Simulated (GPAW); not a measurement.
# Ca2RuO4 (Cmce): the O K absorption edge, part 2 of 3

What does one-electron theory with a core hole give for the O K edge of Ca2RuO4 (Cmce)?

GPAW 26.7.0; X-ray absorption from dipole matrix elements to empty bands, plane-wave PAW LDA.

So far. Step 2 (Ground state of the crystal): The mesh shows no gap, so the system is treated as a metal and the core electron is put at the Fermi level (neutral cell).

**4. Spectrum with XCH, O atom 7**

The holes are 5.3 Å apart. In GPAW the data set carries the hole's charge, so charge=0 means a charged cell and charge=-1 a neutral one. The excited electron is kept in the cell, where it fills the lowest empty states and screens the hole. After the field has converged, empty bands are computed with the density fixed and the dipole matrix elements are summed.

The absorber has 2 Ru at 1.96 Å and 2 Ca at 2.37 Å (4-fold, site symmetry m).

Contents of xas.py:

```python
import numpy as np
from ase import Atoms
from ase.parallel import parprint, paropen
from gpaw import GPAW, PW, FermiDirac, Mixer, MixerDif, setup_paths
from gpaw.test import gen
setup_paths.insert(0, '.')
gen('O', name='fch1s', xcname='LDA', corehole=(1, 0, 1), write_xml=True)
from gpaw.mpi import world
world.barrier()

atoms = Atoms('Ru2Ca4O8',
    cell=[[0, 5.335132, 0],
     [0, 0, 5.338418],
     [6.304823, -2.667566, 0]],
    scaled_positions=[[0.5, 0.5, 0],
     [0, 0, 0],
     [0.346378, 0, 0.692756],
     [0.153622, 0.5, 0.307244],
     [0.846378, 0.5, 0.692756],
     [0.653622, 0, 0.307244],
     [0.318881, 0.818696, 0],
     [0.181119, 0.318696, 0],
     [0.681119, 0.181304, 0],
     [0.818881, 0.681304, 0],
     [0.834062, 0, 0.668124],
     [0.665938, 0.5, 0.331876],
     [0.165938, 0, 0.331876],
     [0.334062, 0.5, 0.668124]],
    pbc=True)
atoms.calc = calc = GPAW(legacy_gpaw=True, mode=PW(500, force_complex_dtype=True), xc='LDA', setups={6: 'fch1s'},
    kpts={'size': (4, 3, 4), 'gamma': True}, occupations=FermiDirac(0.1),
    charge=-1, mixer=Mixer(0.1, 5, 50), maxiter=150,
    convergence={'density': 0.0001, 'eigenstates': 1e-6}, txt='scf.txt')
energy = atoms.get_potential_energy() + calc.get_reference_energy()
ef = calc.get_fermi_level()
out = dict(energy=energy, fermi=ef, forces=atoms.get_forces().tolist())
parprint(f'all-electron energy {energy:.4f} eV, Fermi level {ef:.4f} eV')
ev = np.array([[calc.get_eigenvalues(k, s) for k in range(len(calc.get_ibz_k_points()))] for s in range(calc.get_number_of_spins())])
out['homo'], out['lumo'], out['counts'] = ev[ev < ef].max(), ev[ev > ef].min(), sorted(set((ev < ef).sum((0, 2)).tolist()))
out['filled'] = (ev[:, 0] < ef).sum(1).tolist()

from ase.units import Ha
from gpaw.xas import dipole_matrix_elements
nb = int(calc.get_number_of_electrons() / 2) + 120
top, nb = nb, nb + 8 + nb // 12
nscf = calc.fixed_density(kpts={'size': (4, 4, 4), 'gamma': True}, nbands=nb,
    convergence={'bands': top, 'eigenstates': 5e-3}, maxiter=60, txt='nscf.txt')
cell = atoms.cell.array
ops = [cell.T @ U.T @ np.linalg.inv(cell.T) for U in nscf.wfs.kd.symmetry.op_scc]
E = np.arange(-6, 34, 0.1)
fwhm = np.interp(E, [4, 25], [0.9, 3.5])
Y, X, zero, highest = 0, 0, 1e9, 1e9
for spin in range(nscf.get_number_of_spins()):
    wfs = nscf.wfs
    mine = wfs.bd.get_slice()  # this rank's bands
    A = dipole_matrix_elements(wfs.setups[6])
    eps = np.zeros((wfs.kd.nibzkpts, nb))
    d = np.zeros((3, A.shape[1], wfs.kd.nibzkpts, nb), complex)
    for kpt in wfs.kpt_u:
        if kpt.s == spin and 6 in kpt.P_ani:
            eps[kpt.k, mine] = kpt.eps_n * Ha
            d[:, :, kpt.k, mine] = (kpt.weight * wfs.nspins / 2) ** 0.5 * np.inner(A, kpt.P_ani[6])
    world.sum(eps)
    world.sum(d)
    T = np.einsum('amkn,bmkn->abkn', d, d.conj()).real
    T = sum(np.einsum('ai,ijkn,bj->abkn', R, T, R) for R in ops) / len(ops)
    empty = eps > ef
    zero, highest = min(zero, eps[empty].min()), min(highest, eps[:, top - 1].min())
    lines = [(eps, T, empty)] if spin == 0 else lines + [(eps, T, empty)]
for eps, T, empty in lines:
    f = np.einsum('aakn->akn', T).reshape(3, -1)
    x = eps.ravel() - zero
    w = np.interp(x, E, fwhm) / 2.35482
    g = np.exp(-0.5 * ((E[:, None] - x) / w) ** 2) / (w * (2 * np.pi) ** 0.5)
    Y = Y + (f * empty.ravel()) @ g.T
    X = X + (f * ~empty.ravel()) @ g.T
out.update(E=E.round(2).tolist(), xas=Y.tolist(), xes=X.tolist(), zero=zero, valid=highest - zero, nk=len(eps), nb=nb)
for i in range(0, len(E), 10):
    parprint(f'{E[i]:7.2f}', *(f'{v:10.3e}' for v in Y[:, i]))
import json
with paropen('out.json', 'w') as f:
    json.dump(out, f)
```

Run with:

```console
$ OMP_NUM_THREADS=1 mpirun -n 4 gpaw python xas.py
```

Numbers of over 12 decimals in the logs are rounded to 6 here.

Output:

```text
Input parameters:
  charge: -1
  convergence: {density: 0.0001,
                eigenstates: 1e-06}
  kpts: {gamma: True,
         size: (4, 3, 4)}
  maxiter: 150
  mixer: {backend: pulay,
          beta: 0.1,
          method: separate,
          nmaxold: 5,
          weight: 50}
  mode: {ecut: 500.0,
         force_complex_dtype: True,
         name: pw}
  occupations: {fixmagmom: False,
                name: fermi-dirac,
                width: 0.1}
  setups: {6: fch1s}

Initialize ...

[... PAW data sets ...]

Reference energy: -335785.079149  # eV

Spin-paired calculation

[... convergence settings ...]
Symmetries present (total): 2
  [... symmetry matrices ...]

48 k-points: 4 x 3 x 4 Monkhorst-Pack grid + [1/8,0.000000,1/8]
17 k-points in the irreducible part of the Brillouin zone
       k-points in crystal coordinates                weights
   0:     0.00000000    0.00000000    0.00000000          1/48
   1:     0.00000000    0.00000000    0.25000000          2/48
   2:     0.00000000    0.00000000    0.50000000          1/48
   3:     0.00000000    0.33333333    0.00000000          2/48
   4:     0.00000000    0.33333333    0.25000000          4/48
   5:     0.00000000    0.33333333    0.50000000          2/48
   6:     0.25000000   -0.33333333    0.00000000          4/48
   7:     0.25000000   -0.33333333    0.50000000          4/48
   8:     0.25000000    0.00000000    0.00000000          4/48
   9:     0.25000000    0.00000000    0.50000000          4/48
          ...
  16:     0.50000000    0.33333333    0.50000000          4/48

Wave functions: Plane wave expansion
  Cutoff energy: 500.000 eV
  Number of coefficients (min, max): 4522, 4578
  Pulay-stress correction: 0.000000 eV/Ang^3 (de/decut=0.000000)
  Using FFTW library
  Wavefunction extrapolation:
    Improved wavefunction reuse through dual PAW basis

Occupation numbers: Fermi-Dirac:
  width: 0.1000  # eV

Eigensolver
   Davidson(niter=2)

Densities:
  Coarse grid: 36*28*36 grid
  Fine grid: 72*56*72 grid
  Total Charge: 0.000000

Density mixing:
  Method: separate
  Backend: pulay
  Linear mixing parameter: 0.1
  old densities: 5
  Width of damping distribution: 1.1
  Damping of long wavelength oscillations: 50

[... Hamiltonian set-up ...]
Number of atoms: 14
Number of atomic orbitals: 78
Number of bands in calculation: 77
Number of valence electrons: 121
Bands to converge: occupied

... initialized

Initializing position-dependent things.

Density initialized from atomic densities
Creating initial wave functions:
  77 bands from LCAO basis set

          O
        O

         Ru   O     Ca
         O  Ca    O
        O
              Ca   O
       Ru   O     Ca

Atomic positions and initial magnetic moments

Positions:
   0 Ru     0.000000    2.667566    2.669209    ( 0.0000,  0.0000,  0.0000)
   1 Ru     0.000000    0.000000    0.000000    ( 0.0000,  0.0000,  0.0000)
   2 Ca     4.367704    0.000000    0.000000    ( 0.0000,  0.0000,  0.0000)
   3 Ca     1.937119    0.000000    2.669209    ( 0.0000,  0.0000,  0.0000)
   4 Ca     4.367704    2.667566    2.669209    ( 0.0000,  0.0000,  0.0000)
   5 Ca     1.937119    2.667566    0.000000    ( 0.0000,  0.0000,  0.0000)
   6 O      0.000000    1.701272    4.370541    ( 0.0000,  0.0000,  0.0000)
[...]
11 O      2.092419    2.667566    2.669209    ( 0.0000,  0.0000,  0.0000)
  12 O      2.092419   -0.000000    0.000000    ( 0.0000,  0.0000,  0.0000)
  13 O      4.212404    0.000000    2.669209    ( 0.0000,  0.0000,  0.0000)

Unit cell:
           periodic     x           y           z      points  spacing
  1. axis:    yes    0.000000    5.335132    0.000000    36     0.1365
  2. axis:    yes    0.000000    0.000000    5.338418    28     0.1907
  3. axis:    yes    6.304823   -2.667566    0.000000    36     0.1751

  Lengths:   5.335132   5.338418   6.845926
  Angles:   90.000000 112.933186  90.000000

Effective grid spacing dv^(1/3) = 0.1704

iter:   1  -138.903086
iter:   2  -131.220275   -0.64  -1.08
iter:   3  -124.605928   -0.68  -1.21
iter:   4  -124.225360   -1.77  -1.45
iter:   5  -124.084257   -1.84  -1.51
iter:   6  -123.739879   -2.29  -1.61
iter:   7  -123.631069   -2.26  -1.79
iter:   8  -123.606752   -3.18  -2.17
iter:   9  -123.601998c  -4.12  -2.61
iter:  10  -123.600960c  -4.56  -2.75
iter:  11  -123.600405c  -4.46  -2.83
iter:  12  -123.599647c  -4.67  -2.97
iter:  13  -123.599352c  -5.33  -3.18
iter:  14  -123.599217c  -5.47  -3.46
iter:  15  -123.599170c  -6.13c -3.69
iter:  16  -123.599147c  -6.75c -3.83
iter:  17  -123.599139c  -7.02c -3.94
iter:  18  -123.599113c  -6.83c -4.03c

Converged after 18 iterations.

Dipole moment: (-0.000000, -0.185099, 0.244241) |e|*Ang

Energy contributions relative to reference atoms: (reference = -335785.079149)

Kinetic:        +58.253983
Potential:      -63.032857
External:        +0.000000
XC:            -115.213234
Entropy (-ST):   -0.286248
Local:           -3.463880
SIC:             +0.000000
--------------------------
Free energy:   -123.742237
Extrapolated:  -123.599113

Showing only first 2 kpts
 Kpt  Band  Eigenvalues  Occupancy
  0    58      5.88429    1.99987
  0    59      6.36194    1.98418
  0    60      7.03122    0.26909
  0    61      7.41393    0.00675

  1    58      6.06240    1.99920
  1    59      6.36693    1.98337
  1    60      7.01032    0.32158
[...]
Fermi level: 6.84509

No gap
No difference between direct/indirect transitions

Forces in eV/Ang:
  0 Ru    0.00000    1.79413   -2.45661
  1 Ru    0.00000   -2.44642    1.81671
  2 Ca   -0.15905    0.25692    0.25594
  3 Ca   -0.07148   -0.17164   -0.17091
  4 Ca    0.07148   -0.17164   -0.17091
  5 Ca    0.15905    0.25692    0.25594
  6 O     0.00000    0.43094    0.43258
[...]
11 O    -0.46599   -0.14842    0.21244
 12 O    -0.35960    0.21516   -0.13679
 13 O     0.46599   -0.14842    0.21244
Scalar-relativistic atomic LDA calculation for O (Oxygen, Z=8)
Core hole in 1s state (1s occupation: 1.0)
300 radial gridpoints.
|------------------------------------------------|
|------------------------------------------------|
[... the atom generator's iteration count ...]

Energy contributions:
-------------------------
Kinetic:      +54.046737
XC:            -5.876031
Potential:   -102.458324
-------------------------
Total:        -54.287618

state      eigenvalue         ekin         rmax
-----------------------------------------------
1s^1.0 :   -21.731873    30.611423        0.127
2s^2.0 :    -1.594915     4.066245        0.801
2p^4.0 :    -1.067100     3.825706        0.682
-----------------------------------------------
(units: Bohr and Hartree)

Generating PAW setup
Kinetic energy of the core from tauc = 30.636371
Cutoffs:
rc(s)=1.300
rc(p)=1.130
rc(d)=1.170
rc(vbar)=1.300
rc(comp)=1.260
rc(nct)=1.300

Kinetic energy of the core states: 30.611423
Charge: 1.0
Core electrons: 1.0
Valence electrons: 6.0
Pseudo-core charge: 0.000198
Shape function alpha=6.299
Pseudo-electron charge 5.280306
state    eigenvalue         norm
--------------------------------
2s(2) :    -1.594915     1.065643
*s    :    -0.594915
2p(4) :    -1.067100     0.787205
*p    :    -0.067100
*d    :     0.000000
--------------------------------

Diagonalizing with gridspacing h=0.050

state   all-electron     PAW
-------------------------------
2s:      -1.594915    -1.596334
2p:      -1.067100    -1.073375
*d:                   -0.060686
*f:                   -0.013559
-------------------------------
<dir> UserWarning: Initial realspace grid (28,28,36) inconsistent with symmetries.
  warnings.warn(
<dir> UserWarning: Using symmetrized grid: (36,28,36).

  warnings.warn('Using symmetrized grid: ({},{},{}).\n'.format(*N_c))
<dir> UserWarning: Initial realspace grid (28,28,36) inconsistent with symmetries.
  warnings.warn(
<dir> UserWarning: Using symmetrized grid: (36,28,36).

  warnings.warn('Using symmetrized grid: ({},{},{}).\n'.format(*N_c))
<dir> UserWarning: Initial realspace grid (28,28,36) inconsistent with symmetries.
  warnings.warn(
<dir> UserWarning: Using symmetrized grid: (36,28,36).

  warnings.warn('Using symmetrized grid: ({},{},{}).\n'.format(*N_c))
<dir> UserWarning: Initial realspace grid (28,28,36) inconsistent with symmetries.
  warnings.warn(
<dir> UserWarning: Using symmetrized grid: (36,28,36).

  warnings.warn('Using symmetrized grid: ({},{},{}).\n'.format(*N_c))
all-electron energy -335908.6783 eV, Fermi level 6.8451 eV
[...]
31.00  7.409e-05  5.893e-05  5.785e-05
  32.00  7.046e-05  6.629e-05  6.507e-05
  33.00  6.459e-05  7.235e-05  7.229e-05
```

Elapsed: 1.9 min, on 4 MPI ranks of Intel Xeon Platinum 8488C (Sapphire Rapids), shared host; peak memory 0.51 GiB.

The O K spectrum, O atom 7, excited-electron core hole (neutral cell) (energy from the lowest empty level; intensity scaled to a mean of 1 over the first 20 eV; polarised curves are means over the symmetry-equivalent atoms):

```tsv
E (eV)	isotropic	ε ∥ x	ε ∥ y	ε ∥ z
-2.0	0.00	0.00	0.00	0.00
-1.5	0.00	0.00	0.00	0.00
-1.0	0.01	0.03	0.00	0.00
-0.5	0.18	0.50	0.03	0.02
0.0	0.53	1.47	0.07	0.06
0.5	0.30	0.82	0.04	0.04
1.0	0.19	0.09	0.24	0.24
1.5	0.82	0.01	1.23	1.21
2.0	1.28	0.04	1.91	1.90
2.5	1.06	0.11	1.53	1.55
3.0	1.11	0.25	1.53	1.53
3.5	1.13	0.35	1.52	1.51
4.0	1.32	0.57	1.69	1.71
4.5	1.57	0.95	1.87	1.87
5.0	1.44	1.27	1.53	1.51
5.5	1.26	1.38	1.18	1.22
6.0	1.17	1.49	0.98	1.03
6.5	1.01	1.34	0.86	0.83
7.0	0.79	1.07	0.67	0.64
7.5	0.70	1.07	0.52	0.52
8.0	0.79	1.27	0.54	0.55
8.5	0.93	1.44	0.68	0.68
9.0	1.02	1.46	0.80	0.81
9.5	1.01	1.39	0.81	0.82
10.0	0.98	1.26	0.83	0.83
10.5	1.06	1.11	1.04	1.04
11.0	1.32	1.01	1.48	1.48
11.5	1.68	0.98	2.01	2.04
12.0	1.94	1.03	2.36	2.41
12.5	1.91	1.08	2.32	2.34
13.0	1.63	1.07	1.93	1.90
13.5	1.27	0.97	1.45	1.38
14.0	0.99	0.82	1.11	1.05
14.5	0.87	0.69	0.96	0.95
15.0	0.84	0.60	0.95	0.98
15.5	0.84	0.55	0.97	1.00
16.0	0.82	0.55	0.94	0.96
16.5	0.76	0.58	0.85	0.84
17.0	0.68	0.63	0.72	0.70
17.5	0.62	0.67	0.60	0.58
18.0	0.57	0.70	0.52	0.50
18.5	0.56	0.72	0.47	0.47
19.0	0.56	0.75	0.46	0.46
19.5	0.56	0.78	0.45	0.46
20.0	0.57	0.81	0.45	0.45
20.5	0.57	0.83	0.43	0.44
21.0	0.55	0.84	0.41	0.41
21.5	0.54	0.82	0.40	0.40
22.0	0.52	0.79	0.39	0.39
22.5	0.51	0.75	0.39	0.39
23.0	0.51	0.72	0.40	0.40
23.5	0.51	0.70	0.42	0.42
24.0	0.53	0.71	0.44	0.43
24.5	0.55	0.74	0.46	0.45
25.0	0.58	0.78	0.49	0.48
25.5	0.63	0.84	0.53	0.52
26.0	0.68	0.90	0.58	0.57
26.5	0.74	0.96	0.62	0.63
27.0	0.79	1.02	0.67	0.68
27.5	0.83	1.07	0.71	0.72
28.0	0.87	1.12	0.74	0.75
28.5	0.90	1.16	0.76	0.78
29.0	0.93	1.19	0.79	0.80
29.5	0.95	1.22	0.82	0.82
30.0	0.98	1.23	0.86	0.86
30.5	1.02	1.24	0.91	0.90
31.0	1.05	1.23	0.98	0.96
31.5	1.09	1.20	1.04	1.02
32.0	1.11	1.17	1.10	1.08
```

Main maxima below 24 eV (height): 0.1 eV (0.54), 2.0 eV (1.28), 4.5 eV (1.57), 9.1 eV (1.03) and 12.2 eV (1.96). A K edge sees empty p states; the first features are O p mixed into the empty d states of the Ru neighbours, and the broad ones above probably into the cations' higher empty bands.

The total-energy difference is 533.67 eV. One term is added: -8.83 eV, since the hole is spin-paired here and a spin-polarised one costs that much less in the free atom (computed apart). The photon energy is then 524.84 eV. The functional leaves an error in such absolute values: in the free atom LDA prices this hole 4.1 eV below PBE (computed apart), and PBE is itself good to a few eV.

(Part 2 of 3 ends here.)

[Banner, clock and machine lines of the logs are left out without a mark of their own.]

[Logs are printed without paths, hosts, clocks, repeated set-up lines and the standing remarks that a program may print on its own settings, such as how far it seeks lower states.]

[Hosts, paths, dates, database ids (printed as entryN), source tags and the programs' standing remarks are cut or masked in the printed files.]

[Lists of maxima count a maximum above −3 eV only where it reaches 4 % of the highest in the window and stands out from its surroundings by 2 % of it (1.5 % where it reaches 55 %); shoulders and weaker maxima are passed over, and of the rest the first, up to two pre-edge ones and the few strongest are named.]
